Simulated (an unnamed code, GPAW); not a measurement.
# Cost against accuracy in the optics of Au3IO (model structure), part 2 of 2

Aim: to see which settings the spectrum of Au3IO (model structure) depends on, and what each costs. The structure is a model built here, which may or may not match a known phase. It was built so: All Ag replaced by Au and S replaced by O in the R3 structure of Ag3SI. The cell is first relaxed with the unnamed code.

GPAW 26.7.0; DFT, PBE, plane-wave PAW (GPAW data sets), scalar-relativistic, RPA, optical limit.

So far. Step 7 (ALDA kernel): ε∞ along x goes from 7.95 to 8.15. Step 8 (Bootstrap kernel with scissors of 0.5 eV): ε∞ along x goes from 7.95 to 7.99. Kernel and scissors change together here, so their effects are mixed.

### Step 9. Long-range kernel, α = 0.5 with scissors of 1 eV (continued)

The Im ε has structure finer than the step of the table below, so its rows give means over 1 eV, whole bins alone (the curve runs from 0 to 19.9 eV). Peaks (eV: height): base run 1.9: 4.61, 2.4: 5.44, 3.1: 13.1, 3.9: 11.7, 4.5: 9.70, 6.3: 5.66; long-range kernel, α = 0.5 with scissors of 1 eV 2.9: 10.4, 3.3: 12.4, 4.1: 23.5.

The runs together. Im ε against photon energy; means over each step:

| photon energy (eV) | base run | long-range kernel, α = 0.5 with scissors of 1 eV |
| --- | --- | --- |
| 1 | 0.116 | 0.0481 |
| 2 | 2.95 | 0.267 |
| 3 | 7.57 | 6.87 |
| 4 | 9.48 | 13.7 |
| 5 | 7.28 | 10.2 |
| 6 | 4.83 | 6.20 |
| 7 | 3.83 | 4.27 |
| 8 | 3.39 | 3.41 |
| 9 | 2.16 | 2.89 |
| 10 | 1.49 | 1.88 |
| 11 | 1.39 | 1.35 |
| 12 | 1.30 | 1.30 |
| 13 | 1.14 | 1.23 |
| 14 | 1.15 | 1.08 |
| 15 | 1.04 | 1.09 |
| 16 | 0.790 | 0.984 |
| 17 | 0.736 | 0.753 |
| 18 | 0.737 | 0.707 |
| 19 | 0.708 | 0.714 |

ε∞ along x goes from 7.95 to 8.23. Kernel and scissors change together here, so their effects are mixed.

### Step 10. Coarser mesh, 4×4×4

A change of the response mesh tests the sum over the zone.

This step: DFT, PBE, plane-wave PAW (GPAW data sets), scalar-relativistic, bands at fixed density (GPAW 26.7.0).

Input file nscf.py:

```python
from ase.dft.bandgap import bandgap
from gpaw import GPAW, FermiDirac

calc = GPAW('gs.gpw').fixed_density(kpts={'size': (4, 4, 4), 'gamma': True}, nbands=69, convergence={'bands': 63},
                                    occupations=FermiDirac(0.001), txt='nscf.txt')
print('gap (eV)', bandgap(calc, output=None)[0])
print('direct gap (eV)', bandgap(calc, direct=True, output=None)[0])
print('top band over the Fermi level (eV)', min(calc.get_eigenvalues(kpt=k)[62] for k in range(len(calc.get_ibz_k_points()))) - calc.get_fermi_level())
calc.write('full.gpw', mode='all')
```

Started as:

```bash
$ OMP_NUM_THREADS=1 python nscf.py
```

Against step 4 (now k-mesh 4×4×4), the gap on the k-mesh stays at 1.30 eV.

### Step 11. Dielectric function on the coarser mesh, 4×4×4

This step: DFT, PBE, plane-wave PAW (GPAW data sets), scalar-relativistic, RPA, optical limit (GPAW 26.7.0).

Input file df.py:

```python
from gpaw.response.df import DielectricFunction

df = DielectricFunction('full.gpw', frequencies={'type': 'nonlinear', 'domega0': 0.03, 'omega2': 8},
                        ecut=30,
                        eta=0.05,
                        nbands=63,
                        txt='df.txt')
for direction in ['x']:
    df.get_dielectric_function(xc='RPA', direction=direction, filename=f'df_{direction}.csv')
```

Started as:

```bash
$ OMP_NUM_THREADS=1 python df.py
```

This step gave:

```
electronic dielectric constant ε∞ along x : 7.947
```

The sum runs over mesh points 0.32 Å⁻¹ apart with no interpolation, so peaks are partly noise of the mesh, and static values can be far off.

The Im ε has structure finer than the step of the table below, so its rows give means over 1 eV, whole bins alone (the curve runs from 0 to 19.9 eV). Peaks (eV: height): base run 1.9: 4.61, 2.4: 5.44, 3.1: 13.1, 3.9: 11.7, 4.5: 9.70, 6.3: 5.66; dielectric function on the coarser mesh, 4×4×4 2.3: 12.3, 3.2: 11.3, 4.0: 11.7, 4.5: 11.2, 6.1: 5.87, 6.7: 6.11.

The runs together. The Im ε by photon energy; means over each step:

| photon energy (eV) | base run | dielectric function on the coarser mesh, 4×4×4 |
| --- | --- | --- |
| 1 | 0.116 | 0.129 |
| 2 | 2.95 | 3.52 |
| 3 | 7.57 | 6.75 |
| 4 | 9.48 | 10.0 |
| 5 | 7.28 | 6.87 |
| 6 | 4.83 | 4.64 |
| 7 | 3.83 | 4.21 |
| 8 | 3.39 | 3.23 |
| 9 | 2.16 | 2.08 |
| 10 | 1.49 | 1.58 |
| 11 | 1.39 | 1.38 |
| 12 | 1.30 | 1.33 |
| 13 | 1.14 | 1.18 |
| 14 | 1.15 | 1.10 |
| 15 | 1.04 | 0.948 |
| 16 | 0.790 | 0.927 |
| 17 | 0.736 | 0.742 |
| 18 | 0.737 | 0.704 |
| 19 | 0.708 | 0.664 |

ε∞ along x stays at 7.95.

### Step 12. The ladder

Missteps, static runs and runs along another axis are left out of this table.

The series side by side:

```
no.                                               run  electronic dielectric constant ε∞ along x
  1                          dielectric function, RPA                                      7.948
  2                                       ALDA kernel                                      8.152
  3          bootstrap kernel with scissors of 0.5 eV                                      7.988
  4  long-range kernel, α = 0.5 with scissors of 1 eV                                      8.234
  5    dielectric function on the coarser mesh, 4×4×4                                      7.947
```

### Step 13. Summary of results

- electronic dielectric constant ε∞, mean over x, y and z (by symmetry where fewer were run) (RPA): 7.64

What this shows: ε∞ moves most in “long-range kernel, α = 0.5 with scissors of 1 eV, E ∥ x” (+4 %), “ALDA kernel, E ∥ x” (+3 %) and “local-field cutoff, 130 eV, E ∥ z” (-2 %). It changes by under 1 % in “bootstrap kernel with scissors of 0.5 eV, E ∥ x” and “dielectric function on the coarser mesh, 4×4×4, E ∥ x”. On the mesh the gap is 1.30 eV and the least direct gap 1.36 eV, so on this mesh the band edges lie at different points. Across the runs of step 12 the electronic dielectric constant ε∞ along x runs from 7.95 (dielectric function on the coarser mesh, 4×4×4) to 8.23 (long-range kernel, α = 0.5 with scissors of 1 eV). In the base spectrum excitons and phonon-assisted transitions are missing; PBE gaps are as a rule too small, which pulls the onset down and ε∞ up. Long-range and bootstrap kernels model the attraction of electron and hole only roughly. Spin-orbit coupling is left out although heavy atoms are present. The cell grew by 37 % in the relaxation, which can come from the guessed start or, where layers or molecules are weakly bound, from the missing dispersion term; a larger cell lowers ε. In this version of GPAW the matrix elements of the optical limit are incomplete, which can lower ε − 1 by up to a tenth where first-row anions or d states rule, and shift it by more in d metals. In the base run the sum runs over mesh points 0.21 Å⁻¹ apart with no interpolation, so peaks are partly noise of the mesh and static values carry its error. Besides steps told in other documents, this task had 1 run with a known fault of program or setting; those not told in a step above aren't shown.

[Machine, clock and banner lines and Python warnings are left out of the logs.]

[Logs are printed without paths, hosts, clocks, repeated set-up lines and the standing remarks that a program may print on its own settings, such as how far it seeks lower states.]

[Hosts, paths, dates, database ids (printed as entryN), source tags and the programs' standing remarks are cut or masked in the printed files.]
